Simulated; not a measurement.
**NaI (Fm-3m):V_I, thermodynamic levels from a 54-atom cell**

Wanted: the transition levels of a vacancy in NaI (Fm-3m), from a cell of 54 host atoms with 1 I taken out.

Program: an electronic-structure code. Level of theory: place-levels on PBEsol runs: charge-transition levels and formation energies with image-charge correction and potential alignment at the atomic sites; PAW set soft_1. Results are calculated unless marked as measured.

## (1) The starting structure

The cell holds 53 atoms: 27 Na and 26 I. Its edges and angles: a = 13.582 Å, b = 13.582 Å, c = 13.582 Å, α = 60.0°, β = 60.0°, γ = 60.0°. It derives from NaI (space group Fm-3m). Nearest the centre at fractional (0.500, 0.500, 0.500): Na46 at 3.20 Å, Na50 at 3.20 Å, Na34 at 3.20 Å, Na28 at 3.20 Å, Na44 at 3.20 Å, Na32 at 3.20 Å, I26 at 4.53 Å, I24 at 4.53 Å.

Structure file:

```xyz
53
Lattice="0.0000 9.6039 9.6039 9.6039 0.0000 9.6039 9.6039 9.6039 0.0000" Properties=species:S:1:pos:R:3 pbc="T T T"
Na    0.0000    0.0000    0.0000
I     3.2013    3.2013    3.2013
Na    3.2013    3.2013    0.0000
I     6.4026    6.4026    3.2013
Na    6.4026    6.4026    0.0000
I     9.6039    9.6039    3.2013
Na    3.2013    0.0000    3.2013
I     6.4026    3.2013    6.4026
Na    6.4026    3.2013    3.2013
I     9.6039    6.4026    6.4026
Na    9.6039    6.4026    3.2013
I    12.8052    9.6039    6.4026
Na    6.4026    0.0000    6.4026
I     9.6039    3.2013    9.6039
Na    9.6039    3.2013    6.4026
I    12.8052    6.4026    9.6039
Na   12.8052    6.4026    6.4026
I    16.0065    9.6039    9.6039
Na    0.0000    3.2013    3.2013
I     3.2013    6.4026    6.4026
Na    3.2013    6.4026    3.2013
I     6.4026    9.6039    6.4026
Na    6.4026    9.6039    3.2013
I     9.6039   12.8052    6.4026
Na    3.2013    3.2013    6.4026
I     6.4026    6.4026    9.6039
Na    6.4026    6.4026    6.4026
Na    9.6039    9.6039    6.4026
I    12.8052   12.8052    9.6039
Na    6.4026    3.2013    9.6039
I     9.6039    6.4026   12.8052
Na    9.6039    6.4026    9.6039
I    12.8052    9.6039   12.8052
Na   12.8052    9.6039    9.6039
I    16.0065   12.8052   12.8052
Na    0.0000    6.4026    6.4026
I     3.2013    9.6039    9.6039
Na    3.2013    9.6039    6.4026
I     6.4026   12.8052    9.6039
Na    6.4026   12.8052    6.4026
I     9.6039   16.0065    9.6039
Na    3.2013    6.4026    9.6039
I     6.4026    9.6039   12.8052
Na    6.4026    9.6039    9.6039
I     9.6039   12.8052   12.8052
Na    9.6039   12.8052    9.6039
I    12.8052   16.0065   12.8052
Na    6.4026    6.4026   12.8052
I     9.6039    9.6039   16.0065
Na    9.6039    9.6039   12.8052
I    12.8052   12.8052   16.0065
Na   12.8052   12.8052   12.8052
I    16.0065   16.0065   16.0065
```

Screening for the image-charge correction: ε∞ = 3.48, ε0 = 7.34, from a response run on this crystal (DFPT, PBEsol) at that run's own cell.

The cell's shortest repeat is 13.6 Å.

## (2) The runs of each charge state

Levels follow from differences of total energies between charge states, each relaxed by itself.

Random displacements of about 0.05 Å break the site symmetry at the start, so that the relaxation can reach a distorted minimum if there is one. Forces are taken at one point at (¼, ¼, ¼). The cell holds 1 electron more than the neutral one, with a uniform background that keeps it neutral on the whole.

The sampling was tested on the host first: at the k-points planned (1x1x1 shifted 0.25 0.25 0.25) its energy lies 0.013 eV an atom from the dense-mesh value, under the bound of 0.02 eV set for this test; that bounds the host's error, not the defect's.

One of the inputs; charge, spin and start change from state to state.

Input file qm1.relax/input.yaml:

```yaml
crystal:
  lattice:
    - [0.0, 3.20130261, 3.20130261]
    - [3.20130261, 0.0, 3.20130261]
    - [3.20130261, 3.20130261, 0.0]
  atoms:
    - { symbol: Na, position: [0.0, 0.0, 0.0] }
    - { symbol: I, position: [0.5, 0.5, 0.5] }
  supercell: [3, 3, 3]
  defects: [{ vacancy: 27 }]
total_charge: -1
basis:
  ecutwfc: 420
  xc_grid: 2
hamiltonian:
  xc: pbesol
  pseudopotentials: { kind: paw, paw: { folder: soft_1 }, xc_functional: pbe }
kpoints:
  mp_grid: { grid: [1, 1, 1], shift: [0.25, 0.25, 0.25] }
scf:
  occupations: { method: fixed }
  max_iter: 60
output:
  forces: true
  charged_corrections: { epsilon: 3.48, static_epsilon: 7.34 }
relax:
  f_tol: 0.02
  max_steps: 80
  random_displacement: { amplitude: 0.05, seed: 3542 }
checkpoint:
  write: "../qm1.relax.run"
  compress: false
  write_wavefunctions: true
  write_every: 100000
```

On the command line:

```bash
$ dft run input.yaml --threads 4 --pin off --max-ram 15073MiB --backend cpu --events-out ev --progress --plain --runs-dir out
```

The relaxed structure is kept and the sampling changed to a 2×2×2 shifted mesh.

The run of this state that the levels use, under PBEsol:

Input file qm1.point/input.yaml:

```yaml
crystal:
  checkpoint: "../qm1.relax.run"
  host: checkpoint
total_charge: -1
basis:
  ecutwfc: 420
  xc_grid: 2
hamiltonian:
  xc: pbesol
  pseudopotentials: { kind: paw, paw: { folder: soft_1 }, xc_functional: pbe }
kpoints:
  mp_grid: { grid: [2, 2, 2], shift: [0.5, 0.5, 0.5] }
scf:
  occupations: { method: fermi_dirac, width: 0.01 }
  max_iter: 60
output:
  forces: true
  eigenvalues: true
  charged_corrections:
    epsilon: 3.48
    static_epsilon: 7.34
    defect_position: [0.5, 0.5, 0.5]
  eigenstates: { localisation: true }
  populations: true
  band_densities: [{ bands: [v1, v1] }, { bands: [c1, c1] }]
  write_density: true
  write_potential: true
  volumetric_format: npy
checkpoint:
  read: "../qm1.relax.run"
  write: "../qm1.point.run"
  compress: false
  write_wavefunctions: false
  write_every: 100000
```

Relaxations under PBEsol at one point at (¼, ¼, ¼); times on 4 threads of Arm Neoverse V1, shared host:

```csv
charge,moment (μB),occupations,outcome,steps,largest displacement against the far atoms (Å),time
−1,0,fixed,converged,5,0.45,3.1 min
0,1,fixed,converged,3,0.05,4.3 min
+1,0,fixed,converged,4,0.26,2.8 min
```

Single points under PBEsol at a 2×2×2 shifted mesh; times on 4 threads of Arm Neoverse V1, shared host:

| charge | moment (μB) | occupations | outcome | time |
| --- | --- | --- | --- | --- |
| −1 | 0 | fermi-dirac | converged | 4.8 min |
| 0 | 1 | fermi-dirac | converged | 12 min |
| +1 | 0 | fermi-dirac | converged | 4.5 min |

Distances (Å) from the ideal centre to the nearest atoms after relaxation with PBEsol:

| charge | moment (μB) | 1. | 2. | 3. | 4. | 5. | 6. |
| --- | --- | --- | --- | --- | --- | --- | --- |
| −1 | 0 | Na 2.75 | Na 2.76 | Na 2.77 | Na 2.77 | Na 2.78 | Na 2.78 |
| 0 | 1 | Na 3.15 | Na 3.16 | Na 3.16 | Na 3.16 | Na 3.17 | Na 3.17 |
| +1 | 0 | Na 3.46 | Na 3.46 | Na 3.46 | Na 3.46 | Na 3.47 | Na 3.47 |

## (3) Levels against the band edges, PBEsol

A charged cell interacts with its images and the background, and its potential has another zero than the host's. place-levels removes the first by a point-charge model, screened by the static dielectric constant since the ions have relaxed around the charge, and the second by comparing potentials at atoms far from the defect.

The host is a run of the defect-free crystal in the same cutoffs, grids and k-points, so that basis and sampling errors cancel in part in the differences. The host is run in a cell of 2 atoms on a matching mesh. Its band edges are searched through the zone by a band path, so the gap is smaller than, or equal to, that on the mesh. Chemical potentials are energies per atom of I (solid I2 (Cmce)), run with the same functional and cutoff.

Input file levels.point.yaml:

```yaml
host:
  run: host.point.run
states: [qm1.point.run, q0_M1.point.run, qp1.point.run]
geometry_from:
  qm1.point.run: qm1.relax.run
  q0_M1.point.run: q0_M1.relax.run
  qp1.point.run: qp1.relax.run
chemical_potentials:
  I:
    energy: -7432.38568
    dataset: "<sha256 of the dataset>"
epsilon: 3.48
static_epsilon: 7.34
vertical:
  - { from: qm1.point.run, to: qm1.point_neutral.run }
  - { from: qp1.point.run, to: qp1.point_neutral.run }
```

On the command line:

```bash
$ dft place-levels levels.point.yaml -- --threads 4 --pin off --max-ram 15073MiB
```

Numbers of over 12 decimals in the logs are rounded to 6 here.

The log of the run:

```text
[... repeated set-up lines and file paths are left out, and long positions are rounded to six places ...]
(+1/0) 3.120 eV above the valence edge, 0.475 eV under the conduction edge
(0/-1) 3.514 eV above the valence edge, 0.081 eV under the conduction edge
formation energy of charge +1: +0.201 eV with the Fermi level at the valence edge
formation energy of charge 0: +3.321 eV with the Fermi level at the valence edge
formation energy of charge -1: +6.835 eV with the Fermi level at the valence edge
vertical -1 to 0: no energy, since no alignment is typed
  the change from vertical[0].from (qm1.point.run) to vertical[0].to (qm1.point_neutral.run): by its potential at epsilon 3.48 it stands at 0.500 0.500 0.500, with an rms radius of about 1.8 Å (1.0 1.0 1.0 Å across the planes of the cell's vectors); [...]
vertical +1 to 0: no energy, since no alignment is typed
  the change from vertical[1].from (qp1.point.run) to vertical[1].to (qp1.point_neutral.run): by its potential at epsilon 3.48 it stands at 0.500 0.499 0.500, with an rms radius of about 2.1 Å (1.2 1.2 1.2 Å across the planes of the cell's vectors); [...]
  edges by pbesol, gap 3.595 eV; the host is sampled to repeats of 27.16 Å
  the defect's cells are sampled to repeats of 27.16 Å, like sampling
  charge +1: -233161.7172 eV with its correction of -0.012 eV, at epsilon 7.34, aligned at sites: -0.2464 eV, mean over 21 atomic sites at or beyond 6.79 Å from the defect at [0.5000, 0.5000, 0.5000], with -0.000000 for the charge's moments and without [...]
  charge 0: +0.000 eV for its dipole among its images, +0.000 omitted
  charge -1: -233148.5584 eV with its correction of +0.446 eV, at epsilon 7.34, aligned at sites: -0.2114 eV, mean over 21 atomic sites at or beyond 6.79 Å from the defect at [0.5000, 0.5000, 0.5000], with -0.000000 for the charge's moments and without [...]
  of states[2] (qp1.point.run): its alignment with the host at atomic sites is doubtful: the cell is too small to show whether the defect's potential has decayed: take a larger one
  of states[1] (q0_M1.point.run): its alignment with the host at atomic sites is doubtful: the cell is too small to show whether the defect's potential has decayed: take a larger one
  of states[0] (qm1.point.run): its alignment with the host at atomic sites is doubtful: the cell is too small to show whether the defect's potential has decayed: take a larger one
  of vertical[1].to (qp1.point_neutral.run): its moments are held at its close (magnetization.spin_locking), by a field of 0.055 eV a Bohr magneton, and its energy and levels are of the state that this holds: a run that lets them go can end lower
```

The job ended after 0.34 s (4 threads of Arm Neoverse V1, shared host).

Under PBEsol the gap is 3.59 eV, (+1/0) 3.12, (0/−1) 3.51 eV.

Levels between the charges placed, in eV above the valence top:

```
        gap (eV)  (+1/0)  (0/−1)
PBEsol      3.59    3.12    3.51
```

Corrections by state:

```
charge  moment (μB)  image terms and alignment (eV)  band filling (eV)  ε used  over the lowest of its charge, as the program ranks them, band filling apart (eV)
    +1          0.0                          -0.012                  -    7.34                                                                              0.000
     0          1.0                           0.000                  -       -                                                                              0.000
    −1          0.0                           0.446                  -    7.34                                                                              0.000
```

The charged structures listed were also run neutral, and place-levels reads from each pair, by the potential or the spins, how wide the charge is by which they differ; that can be the carrier of either run.

| charge | rms radius (Å) | spread where it is widest against the cell (Å) | wide from (Å) | reading |
| --- | --- | --- | --- | --- |
| +1 | 2.1 | 1.19 | 1.92 | narrow |
| −1 | 1.8 | 1.01 | 1.92 | narrow |

The neutral runs of these pairs need not share the spin of the lowest neutral state, and very wide values only mean spread over the cell.

From the program's caveats on the states, each cut to its opening words:

- charge +1, 0 (1 μB), −1: its alignment with the host at atomic sites is doubtful: the cell is too small to show whether the defect's potential has decayed: take a larger one

The host's formation energy from the elements is -1.263 eV per atom; it sets how far the chemical potentials can move.

Limit set by the element alone; other compounds of these elements are not counted. Chemical potentials from the elements' reference states: I 0.00 eV, Na -2.53 eV. Formation energies (I-rich), with the Fermi level at the valence top and at the conduction bottom (gap 3.59 eV):

```csv
charge,at valence top (eV),at conduction bottom (eV),correction included (eV)
+1,0.20,3.80,-0.01
0,3.32,3.32,0.00
−1,6.83,3.24,0.45
```

Fermi level (eV), lowest formation energy (eV) and a bar:
```
     0.00       0.20 
     0.33       0.53 ###
     0.65       0.85 ######
     0.98       1.18 #########
     1.31       1.51 #############
     1.63       1.83 ################
     1.96       2.16 ###################
     2.29       2.49 ######################
     2.62       2.82 #########################
     2.94       3.14 ############################
     3.27       3.32 ##############################
     3.59       3.24 #############################
```

Limit set by the element alone; other compounds of these elements are not counted. Chemical potentials from the elements' reference states: Na 0.00 eV, I -2.53 eV. Formation energies (Na-rich), with the Fermi level at the valence top and at the conduction bottom (gap 3.59 eV):

| charge | at valence top (eV) | at conduction bottom (eV) | correction included (eV) |
| --- | --- | --- | --- |
| +1 | -2.32 | 1.27 | -0.01 |
| 0 | 0.80 | 0.80 | 0.00 |
| −1 | 4.31 | 0.71 | 0.45 |

```csv
Fermi level (eV),lowest formation energy (eV)
0.00,-2.32
0.33,-2.00
0.65,-1.67
0.98,-1.34
1.31,-1.02
1.63,-0.69
1.96,-0.36
2.29,-0.04
2.62,0.29
2.94,0.62
3.27,0.80
3.59,0.71
```

## (4) The same at the relaxations' own k-points

The relaxations' own energies give the levels at their sampling, for comparison.

Input file levels.relax_mesh.yaml:

```yaml
host:
  run: host.relax.run
states: [qm1.relax.run, q0_M1.relax.run, qp1.relax.run]
chemical_potentials:
  I:
    energy: -7432.38568
    dataset: "<sha256 of the dataset>"
```

On the command line:

```bash
$ dft place-levels levels.relax_mesh.yaml -- --threads 4 --pin off --max-ram 15073MiB
```

The log of the run:

```text
(+1/0) 2.978 eV above the valence edge, 0.609 eV under the conduction edge
(0/-1) 3.359 eV above the valence edge, 0.229 eV under the conduction edge
formation energy of charge +1: +0.148 eV with the Fermi level at the valence edge
formation energy of charge 0: +3.127 eV with the Fermi level at the valence edge
formation energy of charge -1: +6.485 eV with the Fermi level at the valence edge
  edges by pbesol, gap 3.588 eV; the host is sampled to repeats of 13.58 Å
[... the lines on each state left out ...]
```

It took 0.12 s on 4 threads.

Levels between neighbouring charges, in eV above the valence top:

|  | gap (eV) | (+1/0) | (0/−1) |
| --- | --- | --- | --- |
| one point at (¼, ¼, ¼) | 3.59 | 2.98 | 3.36 |
| a 2×2×2 shifted mesh | 3.59 | 3.12 | 3.51 |

Going from one point at (¼, ¼, ¼) to a 2×2×2 shifted mesh moves the levels that carry no band-filling term by up to 0.15 eV and formation energies against the elements by up to 0.35 eV.

## (5) place-levels, r2SCAN

r2SCAN on the same structure is run to see how far the result rests on the functional, though not on the errors that semilocal functionals share; the sampling changes too, to one point at (¼, ¼, ¼), so differences hold both changes.

Input file qm1.r2scan/input.yaml:

```yaml
crystal:
  checkpoint: "../qm1.relax.run"
  host: checkpoint
total_charge: -1
basis:
  ecutwfc: 500
  xc_grid: 2
hamiltonian:
  xc: r2scan
  pseudopotentials: { kind: paw, paw: { folder: soft_1 } }
kpoints:
  mp_grid: { grid: [1, 1, 1], shift: [0.25, 0.25, 0.25] }
scf:
  occupations: { method: fermi_dirac, width: 0.01 }
  max_iter: 60
output:
  forces: true
  eigenvalues: true
  charged_corrections:
    epsilon: 3.48
    static_epsilon: 7.34
    defect_position: [0.5, 0.5, 0.5]
  eigenstates: { localisation: true }
  populations: true
  band_densities: [{ bands: [v1, v1] }, { bands: [c1, c1] }]
  write_density: true
  write_potential: true
  volumetric_format: npy
  elf: true
checkpoint:
  write: "../qm1.r2scan.run"
  compress: false
  write_wavefunctions: false
  write_every: 100000
```

The job ended after 2.1 min (4 threads; peak memory 4.9 GiB; 8.4 min of CPU time).

Input file levels.r2scan.yaml:

```yaml
host:
  run: host.r2scan.run
  levels_from: { run: edges.r2scan.run }
states: [qm1.r2scan.run, q0_M1.r2scan.run, qp1.r2scan.run]
geometry_from:
  qm1.r2scan.run: qm1.relax.run
  q0_M1.r2scan.run: q0_M1.relax.run
  qp1.r2scan.run: qp1.relax.run
chemical_potentials:
  I:
    energy: -7528.116164
    dataset: "<sha256 of the dataset>"
```

On the command line:

```bash
$ dft place-levels levels.r2scan.yaml -- --threads 4 --pin off --max-ram 15073MiB
```

The log of the run:

```text
(+1/0) 3.350 eV above the valence edge, 1.181 eV under the conduction edge
(0/-1) 3.926 eV above the valence edge, 0.605 eV under the conduction edge
formation energy of charge +1: +0.273 eV with the Fermi level at the valence edge
formation energy of charge 0: +3.623 eV with the Fermi level at the valence edge
formation energy of charge -1: +7.549 eV with the Fermi level at the valence edge
  edges by r2scan of host.levels_from (edges.r2scan.run), its mesh sampled to repeats of 36.22 Å (the valence edge +0.011 eV and the conduction edge -0.259 eV from those of the host's own run), gap 4.531 eV; the host is sampled to repeats of 13.58 Å
[... the lines on each state left out ...]
```

It took 0.23 s on 4 threads.

Under r2SCAN the gap is 4.53 eV, (+1/0) 3.35, (0/−1) 3.93 eV.

## (6) Side by side

Levels between neighbouring charges, in eV above each run's own valence top:

```
                                        gap (eV)  (+1/0)  (0/−1)  CPU time a state at this stage (restarts are quicker than cold starts)
            PBEsol, 2×2×2 shifted mesh      3.59    3.12    3.51                                                                  26 min
r2SCAN on PBEsol structures, (¼, ¼, ¼)      4.53    3.35    3.93                                                                  13 min
```

## (7) Results

| Quantity | Value |
| --- | --- |
| gap of the host | 3.59 eV (PBEsol) |
| level (plus 1/0) | 3.12 eV above the valence top |
| level (0/minus 1) | 3.51 eV above the valence top |
| lowest of the charges placed, just above the valence top (0.02 eV) | +1 |
| lowest of the charges placed, just below the conduction bottom (0.02 eV) | −1 |
| lowest formation energy at mid-gap of the charges run, I-rich | 2.00 eV |
| lowest formation energy at mid-gap of the charges run, Na-rich | -0.53 eV |

What this shows: Of the charges placed (−1, 0 and +1), the lowest changes at 3.12 eV (+1/0) and 3.51 eV (0/−1) above the valence top, in a gap of 3.59 eV. (0/−1) lies nearer to a band edge than the share of the finite-size correction in it (0.45 eV), and that correction holds for a localised charge alone. (0/−1) lies 0.08 eV from a band edge, less than the doubt on such levels. Charges above +1 and below −1 were not placed, so these runs say nothing of levels that involve them. States placed: +1 at 0 μB; 0 at 1 μB; −1 at 0 μB. Other spin states or structures, where not listed, weren't placed. Going from one point at (¼, ¼, ¼) to a 2×2×2 shifted mesh moves the levels that carry no band-filling term by up to 0.15 eV and formation energies against the elements by up to 0.35 eV. The program doubts the alignment of potentials for at least one state, a sign that the cell is small. What this leaves open: PBEsol makes the gap too small and tends to spread out bound carriers; spin–orbit coupling, which can matter with heavy atoms, is left out.

[Logs are printed without paths, hosts, clocks, repeated set-up lines and the standing remarks that a program may print on its own settings, such as how far it seeks lower states.]

[Hosts, paths, dates, database ids (printed as entryN), source tags and the programs' standing remarks are cut or masked in the printed files.]

[Where a table of states has a column of steps, it counts the stored structures, which are thinned; the runs took as many ionic steps or more.]

[A defect's name tells the site on which it was built; relaxed atoms can leave that site.]

[For some hosts the program warned that the k-mesh of the response run may be too coarse for force constants and the static dielectric constant; such warnings are not shown here.]
